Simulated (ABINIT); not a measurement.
# A GW run on Ca2FeH6 (Fm-3m) in ABINIT, with inputs changed, part 2 of 2

What do changed inputs do to GW on Ca2FeH6 (Fm-3m)?

ABINIT 10.8.3.22 (patched build); LDA and many-body steps on it, plane waves. Known limits of the many-body steps: not at the basis limit; no spin polarisation; d states lean on the start; coarse k mesh.

So far. Step 2 (Screening, 2×2×2 mesh, 49 bands, screening to 87.1 eV): Local fields lower ε∞ by 14 %. On a Γ-centred mesh this coarse the value itself is usually too large, while a short band sum pulls it down. Step 3 (Base): The gap on the mesh goes from 1.21 eV to 2.36 eV, a correction of +1.14 eV.

### 6. No symmetry in the self-energy

Level of this step: G0W0 on LDA, plane waves, norm-conserving pseudopotentials (ABINIT).

run.abi

```
acell 3*1.0 Angstrom
rprim 
  0.000000000000 3.496077550000 3.496077550000
  3.496077550000 0.000000000000 3.496077550000
  3.496077550000 3.496077550000 0.000000000000
ntypat 3
znucl 20 26 1
natom 9
typat 1 1 2 3 3 3 3 3 3
xred 
  0.250000000000 0.250000000000 0.250000000000
  0.750000000000 0.750000000000 0.750000000000
  0.000000000000 0.000000000000 0.000000000000
  0.771967350000 0.228032650000 0.228032650000
  0.228032650000 0.771967350000 0.771967350000
  0.228032650000 0.771967350000 0.228032650000
  0.771967350000 0.228032650000 0.771967350000
  0.228032650000 0.228032650000 0.771967350000
  0.771967350000 0.771967350000 0.228032650000
pp_dirpath "pseudos"
pseudos "Ca.upf, Fe.upf, H.upf"
ecut 39
ngkpt 2 2 2
nshiftk 1
shiftk 0 0 0
kptopt 1
chksymbreak 0
istwfk *1
occopt 1
irdwfk 1
optdriver 4
nband 49
gwcalctyp 0
ecutsigx 39
symsigma 0
nkptgw 2
kptgw 
  0.5000000000 0.5000000000 0.0000000000
  0.0000000000 0.0000000000 0.0000000000
bdgw 
  20 23
  19 23
ecuteps 3.2
irdscr 1
ppmodel 1
indata_prefix "in"
outdata_prefix "out"
tmpdata_prefix "tmp"
```

Started as:

```console
$ abinit run.abi > log
```

The program printed:

```text
.Version 10.8.3.22 of ABINIT. v10.8.2 released Aug 2026.

 Symmetries : space group Fm -3 m (#225); Bravais cF (face-center cubic)
[... echo of the input left out ...]
== DATASET  1 ==================================================================
-   mpi_nproc: 1, omp_nthreads: -1 (-1 if OMP is not activated)

--- !DatasetInfo
iteration_state: {dtset: 1, }
dimensions: {natom: 9, nkpt: 3, mband: 49, nsppol: 1, nspinor: 1, nspden: 1, mpw: 6754, }
cutoff_energies: {ecut:  39.0, pawecutdg:  -1.0, }
[...]
Band     E0 <VxcDFT>   SigX SigC(E0)      Z dSigC/dE  Sig(E)    E-E0       E
[...]
22   7.475 -19.325 -12.293  -3.952   0.774  -0.292 -16.942   2.383   9.858
       23   7.475 -19.325 -12.293  -3.953   0.774  -0.292 -16.942   2.383   9.858

== END DATASET(S) ==============================================================
================================================================================

 -outvars: echo values of variables after computation  --------
           etotal      0.0000000000E+00
            nband          49
             nkpt           3
          spgroup         225
 [... the other variables as echoed above ...]

 Calculation completed.
```

It took 21 s on 1 MPI rank of Arm Neoverse N1, shared host; peak memory 0.33 GiB.

This step gave:

* G0W0 gap on the points computed: 2.359 eV
* starting gap on the mesh: 1.215 eV
* k of the valence top: 0.5, 0.5, 0
* k of the conduction bottom: 0.5, 0.5, 0
* least direct G0W0 gap on the computed points: 2.359 eV

Against G0W0 in ABINIT (2×2×2 mesh, 49 bands, screening to 87.1 eV, Godby-Needs plasmon pole), the gap moves by +0.000 eV.

### 7. Smaller part of the screening matrix

run.abi, as its differences from that of step 6:

```diff
@@ -34,3 +34,3 @@
 ecutsigx 39
-symsigma 0
+symsigma 1
 nkptgw 2
@@ -42,3 +42,3 @@
   19 23
-ecuteps 3.2
+ecuteps 1.6
 irdscr 1
```

Started as:

```console
$ abinit run.abi > log
```

The program printed:

```text
.Version 10.8.3.22 of ABINIT. v10.8.2 released Aug 2026.

 Symmetries : space group Fm -3 m (#225); Bravais cF (face-center cubic)
[... echo of the input left out ...]
== DATASET  1 ==================================================================
-   mpi_nproc: 1, omp_nthreads: -1 (-1 if OMP is not activated)

--- !DatasetInfo
iteration_state: {dtset: 1, }
dimensions: {natom: 9, nkpt: 3, mband: 49, nsppol: 1, nspinor: 1, nspden: 1, mpw: 6754, }
cutoff_energies: {ecut:  39.0, pawecutdg:  -1.0, }
electrons: {nelect:   4.20000000E+01, charge:   0.00000000E+00, occopt:   1.00000000E+00, tsmear:   1.00000000E-02, }

 SIGMA: Calculation of the GW corrections

 Based on a program developped by R.W. Godby, V. Olevano, G. Onida, and L. Reining.
 Incorporated in ABINIT by V. Olevano, G.-M. Rignanese, and M. Torrent.
.Using double precision arithmetic ; gwpc =  8

[... cell and pseudopotentials left out ...]
--------------------------------------------------------------------------------

 ==== K-mesh for the wavefunctions ====
 Number of points in the irreducible wedge :     3
[... list of points left out ...]
 Together with 48 symmetry operations and time-reversal symmetry
 yields     8 points in the full Brillouin Zone.

 ==== Q-mesh for screening function ====
 Number of points in the irreducible wedge :     3
[... list of points left out ...]
 Together with 48 symmetry operations and time-reversal symmetry
 yields     8 points in the full Brillouin Zone.

 vcoul_init : cutoff-mode = AUXILIARY_FUNCTION
 q-points for optical limit:   1
     1)      0.000010    0.000020    0.000030
 setmesh: FFT mesh size selected  =    54x   54x   54
          total number of points  =       157464

 Number of electrons calculated from density =   42.0000; Expected =   42.0000
[...]
number of omega for Sigma on real axis              0
 max omega for Sigma on real axis  [eV]           0.00
 zcut for avoiding poles [eV]                     0.10

 EPSILON^-1 parameters (SCR file):
 dimension of the eps^-1 matrix on file            169
 dimension of the eps^-1 matrix used                59
 number of plane-waves for wavefunctions          6735
 number of bands                                    49
 number of q-points in IBZ                           3
 number of frequencies                               2
 number of real frequencies                          1
 number of imag frequencies                          1

 matrix elements of self-energy operator (all in [eV])

 Perturbative Calculation

--- !SelfEnergy_ee
iteration_state: {dtset: 1, }
kpoint     : [   0.500,    0.500,    0.000, ]
spin       : 1
KS_gap     :    1.215
QP_gap     :    2.955
Delta_QP_KS:    1.740
data: !SigmaeeData |
     Band     E0 <VxcDFT>   SigX SigC(E0)      Z dSigC/dE  Sig(E)    E-E0       E
       20   4.782 -24.523 -29.139   5.277   0.747  -0.338 -24.029   0.494   5.276
       21   4.782 -24.523 -29.139   5.277   0.747  -0.338 -24.029   0.494   5.276
       22   5.997 -20.625 -14.561  -3.228   0.788  -0.269 -18.391   2.234   8.231
[...]
--- !SelfEnergy_ee
iteration_state: {dtset: 1, }
kpoint     : [   0.000,    0.000,    0.000, ]
spin       : 1
KS_gap     :    2.759
QP_gap     :    4.874
Delta_QP_KS:    2.115
data: !SigmaeeData |
     Band     E0 <VxcDFT>   SigX SigC(E0)      Z dSigC/dE  Sig(E)    E-E0       E
[...]
22   7.475 -19.325 -12.293  -3.802   0.791  -0.265 -16.772   2.554  10.029
       23   7.475 -19.325 -12.293  -3.802   0.791  -0.265 -16.772   2.554  10.029

== END DATASET(S) ==============================================================
================================================================================

 -outvars: echo values of variables after computation  --------
           etotal      0.0000000000E+00
            nband          49
             nkpt           3
          spgroup         225
 [... the other variables as echoed above ...]

 Calculation completed.
```

It took 8.6 s on 1 MPI rank; peak memory 0.32 GiB.

Numbers from this step:

| Item | Value |
| --- | --- |
| G0W0 gap on the points computed | 2.955 eV |
| starting gap on the mesh | 1.215 eV |
| k of the valence top | 0.5, 0.5, 0 |
| k of the conduction bottom | 0.5, 0.5, 0 |
| Z at the valence top | 0.747 |
| Z at the conduction bottom | 0.788 |
| least direct G0W0 gap on the computed points | 2.955 eV |

### 8. More bands than the file holds

run.abi, as its differences from that of step 7:

```diff
@@ -31,3 +31,3 @@
 optdriver 4
-nband 49
+nband 147
 gwcalctyp 0
@@ -42,3 +42,3 @@
   19 23
-ecuteps 1.6
+ecuteps 3.2
 irdscr 1
```

Started as:

```console
$ abinit run.abi > log
```

The program printed:

```text
.Version 10.8.3.22 of ABINIT. v10.8.2 released Aug 2026.

 Symmetries : space group Fm -3 m (#225); Bravais cF (face-center cubic)
================================================================================
 Values of the parameters that define the memory need of the present run
     intxc =       0    ionmov =       0      iscf =       7    lmnmax =       6
     lnmax =       6     mgfft =      54  mpssoang =       3    mqgrid =    3001
     natom =       9  nloc_mem =       1    nspden =       1   nspinor =       1
    nsppol =       1      nsym =      48    n1xccc =    2501    ntypat =       3
    occopt =       1   xclevel =       1
-    mband =         147        mffmem =           1         mkmem =           3
       mpw =        6754          nfft =      157464          nkpt =           3
================================================================================
  Rough estimation (10% accuracy) of disk space for files :
================================================================================

--------------------------------------------------------------------------------
------------- Echo of variables that govern the present computation ------------
--------------------------------------------------------------------------------
 -outvars: echo values of preprocessed input variables --------
            acell      1.8897261259E+00  1.8897261259E+00  1.8897261259E+00 Bohr

             bdgw          20      23      19      23
      chksymbreak           0
             ecut      3.90000000E+01 Hartree
          ecuteps      3.20000000E+00 Hartree
         ecutsigx      3.90000000E+01 Hartree
          ecutwfn      3.90000000E+01 Hartree
-          fftalg         112
           irdscr           1
           irdwfk           1

[...]
.Using double precision arithmetic ; gwpc =  8

 Real(R)+Recip(G) space primitive vectors, cartesian coordinates (Bohr,Bohr^-1):
 R(1)=  0.0000000  6.6066291  6.6066291  G(1)= -0.0756816  0.0756816  0.0756816
 R(2)=  6.6066291  0.0000000  6.6066291  G(2)=  0.0756816 -0.0756816  0.0756816
 R(3)=  6.6066291  6.6066291  0.0000000  G(3)=  0.0756816  0.0756816 -0.0756816
 Unit cell volume ucvol=  5.7672632E+02 bohr^3
 Angles (23,13,12)=  6.00000000E+01  6.00000000E+01  6.00000000E+01 degrees

--- Pseudopotential description ------------------------------------------------
- Ca Generated using ONCVPSP code by D. R. Hamann
- 20.00000  10.00000  180309                  znucl, zion, pspdat
12 -1012 2 -1 1724                            pspcod,pspxc,lmax,lloc,mmax
     nproj     2     2     2
  pspatm : epsatm=   12.51424511
         --- l  ekb(1:nproj) -->
[...]
pspatm: atomic psp has been read  and splines computed

- Fe Generated using ONCVPSP code by D. R. Hamann
- 26.00000  16.00000  180309                  znucl, zion, pspdat
12 -1012 2 -1 1408                            pspcod,pspxc,lmax,lloc,mmax
     nproj     2     2     2
  pspatm : epsatm=   15.14527392
         --- l  ekb(1:nproj) -->
[...]
2   -5.598275   -2.050812
 pspatm: atomic psp has been read  and splines computed

- H Generated using ONCVPSP code by D. R. Hamann
-  1.00000   1.00000  180309                  znucl, zion, pspdat
12 -1012 1 -1 1180                            pspcod,pspxc,lmax,lloc,mmax
     nproj     2     1     0
  pspatm : epsatm=    0.35439867
         --- l  ekb(1:nproj) -->
             0   -1.665338   -0.519510
             1   -0.275071
 pspatm: atomic psp has been read  and splines computed

   1.77660656E+03                                ecore*ucvol(ha*bohr**3)
--------------------------------------------------------------------------------

--- !ERROR
message: |
    Number of bands stored WFK file is less than required.
    WFK mband: 53, self-energy nband: 147

--- from the log ---
Number of bands stored WFK file is less than required.
    WFK mband: 53, self-energy nband: 147
```

It took 3.2 s on 1 MPI rank; peak memory 0.05 GiB.

The run stopped with an error after 3.2 s.

The program's words: Number of bands stored WFK file is less than required. WFK mband: 53, self-energy nband: 147

The fault put into this input: more bands than the file holds.

### 9. Point off the mesh

run.abi, as its differences from that of step 8:

```diff
@@ -31,3 +31,3 @@
 optdriver 4
-nband 147
+nband 49
 gwcalctyp 0
@@ -35,9 +35,7 @@
 symsigma 1
-nkptgw 2
+nkptgw 1
 kptgw 
-  0.5000000000 0.5000000000 0.0000000000
-  0.0000000000 0.0000000000 0.0000000000
+  0.137 0.291 0
 bdgw 
-  20 23
-  19 23
+  21 22
 ecuteps 3.2
```

Started as:

```console
$ abinit run.abi > log
```

The program printed:

```text
.Version 10.8.3.22 of ABINIT. v10.8.2 released Aug 2026.

 Symmetries : space group Fm -3 m (#225); Bravais cF (face-center cubic)
================================================================================
 Values of the parameters that define the memory need of the present run
     intxc =       0    ionmov =       0      iscf =       7    lmnmax =       6
     lnmax =       6     mgfft =      54  mpssoang =       3    mqgrid =    3001
     natom =       9  nloc_mem =       1    nspden =       1   nspinor =       1
    nsppol =       1      nsym =      48    n1xccc =    2501    ntypat =       3
    occopt =       1   xclevel =       1
-    mband =          49        mffmem =           1         mkmem =           3
       mpw =        6754          nfft =      157464          nkpt =           3
================================================================================
  Rough estimation (10% accuracy) of disk space for files :
================================================================================

--------------------------------------------------------------------------------
------------- Echo of variables that govern the present computation ------------
--------------------------------------------------------------------------------
 -outvars: echo values of preprocessed input variables --------
            acell      1.8897261259E+00  1.8897261259E+00  1.8897261259E+00 Bohr

             bdgw          21      22
      chksymbreak           0
             ecut      3.90000000E+01 Hartree
          ecuteps      3.20000000E+00 Hartree
         ecutsigx      3.90000000E+01 Hartree
          ecutwfn      3.90000000E+01 Hartree
-          fftalg         112
           irdscr           1
           irdwfk           1

              ixc       -1012
[...]
- Ca Generated using ONCVPSP code by D. R. Hamann
- 20.00000  10.00000  180309                  znucl, zion, pspdat
12 -1012 2 -1 1724                            pspcod,pspxc,lmax,lloc,mmax
     nproj     2     2     2
  pspatm : epsatm=   12.51424511
         --- l  ekb(1:nproj) -->
[...]
pspatm: atomic psp has been read  and splines computed

- Fe Generated using ONCVPSP code by D. R. Hamann
- 26.00000  16.00000  180309                  znucl, zion, pspdat
12 -1012 2 -1 1408                            pspcod,pspxc,lmax,lloc,mmax
     nproj     2     2     2
  pspatm : epsatm=   15.14527392
         --- l  ekb(1:nproj) -->
[...]
2   -5.598275   -2.050812
 pspatm: atomic psp has been read  and splines computed

- H Generated using ONCVPSP code by D. R. Hamann
-  1.00000   1.00000  180309                  znucl, zion, pspdat
12 -1012 1 -1 1180                            pspcod,pspxc,lmax,lloc,mmax
     nproj     2     1     0
  pspatm : epsatm=    0.35439867
         --- l  ekb(1:nproj) -->
             0   -1.665338   -0.519510
             1   -0.275071
 pspatm: atomic psp has been read  and splines computed

   1.77660656E+03                                ecore*ucvol(ha*bohr**3)
--------------------------------------------------------------------------------

 ==== K-mesh for the wavefunctions ====
 Number of points in the irreducible wedge :     3
 Reduced coordinates and weights :

     1)     0.00000000E+00  0.00000000E+00  0.00000000E+00       0.12500
     2)     5.00000000E-01  0.00000000E+00  0.00000000E+00       0.50000
     3)     5.00000000E-01  5.00000000E-01  0.00000000E+00       0.37500

 Together with 48 symmetry operations and time-reversal symmetry
 yields     8 points in the full Brillouin Zone.

--- !ERROR
message: |
    k-point [ 1.3700E-01,  2.9100E-01,  0.0000E+00]  not in the list of k points treated in the preparatory SCF run.
     Change kptgw, or shiftk of previous run.

--- from the log ---
k-point [ 1.3700E-01,  2.9100E-01,  0.0000E+00]  not in the list of k points treated in the preparatory SCF run.
     Change kptgw, or shiftk of previous run.
```

Elapsed: 3.2 s, on 1 MPI rank; peak memory 0.05 GiB.

The run stopped with an error after 3.2 s.

The program's words: k-point [ 1.3700E-01,  2.9100E-01,  0.0000E+00]  not in the list of k points treated in the preparatory SCF run. Change kptgw, or shiftk of previous run.

The fault put into this input: point off the mesh.

### 10. The runs together

Times are wall times on 1 MPI rank of Arm Neoverse N1, shared host, good to a factor of about two. A run's time includes the screening step that it read.

```csv
run,mesh,bands,screening cutoff (eV),DFT gap (eV),gap on the mesh (eV),direct (eV),ε∞ used,time
base,2×2×2,49,87.1,1.215,2.359,2.359,5.04,37 s
fewer bands in the self-energy,2×2×2,41,87.1,1.215,2.388,2.388,5.04,36 s
scissors in G,2×2×2,49,87.1,1.215,2.437,2.437,5.04,37 s
no symmetry in the self-energy,2×2×2,49,87.1,1.215,2.359,2.359,5.04,46 s
smaller part of the screening matrix,2×2×2,49,43.5,1.215,2.955,2.955,5.04,34 s
```

### 11. Outcome

```json
{"base": "2.359 eV", "fewer bands in the self-energy": "2.388 eV", "scissors in G": "2.437 eV", "no symmetry in the self-energy": "2.359 eV", "smaller part of the screening matrix": "2.955 eV", "known limits": "not at the basis limit; no spin polarisation; d states lean on the start; coarse k mesh"}
```

**Reading.** Fewer bands in the self-energy: +0.029 eV against base (keys changed: nband). Scissors in G: +0.078 eV against base (keys changed: mbpt_sciss). No symmetry in the self-energy: no change against base (keys changed: symsigma). Smaller part of the screening matrix: +0.596 eV against base (keys changed: ecuteps). Bands and cutoff are finite, so the gap is not at the basis limit. The miss can reach some tenths of an eV and take either sign; the mesh is an error of its own. In the G0W0 runs levels were corrected at 2 k points alone, so a gap called «on the mesh» is the least over those, and an edge elsewhere would be missed. The 2×2×2 mesh is coarse for this cell, which bears on the long-range parts of exchange and screening. The runs have no spin polarisation. For a closed low-spin shell that is the natural state; where a d or f shell is open it is a constraint, and the gap is then not the crystal's own. With d states at the gap, one-shot GW leans hard on its start.

[Paths, hosts, dates, memory and timing lines, banners, echoed tables and standing remarks are left out of the program output.]

[Logs are printed without paths, hosts, clocks, repeated set-up lines and the standing remarks that a program may print on its own settings, such as how far it seeks lower states.]

[Runs of the session that timed out or met a known fault of the program may be left out.]

[Hosts, paths, dates, database ids (printed as entryN), source tags and the programs' standing remarks are cut or masked in the printed files.]

[G0W0 gaps are taken among the corrected bands and points alone; a level outside them can change the order at an edge.]

[Where the unnamed code stands beside ABINIT at settings called matched, ABINIT's density can come from a denser mesh and the files from another edition; pairs whose starting gaps differed by over 0.03 eV were left out, so agreement reads better than it is.]
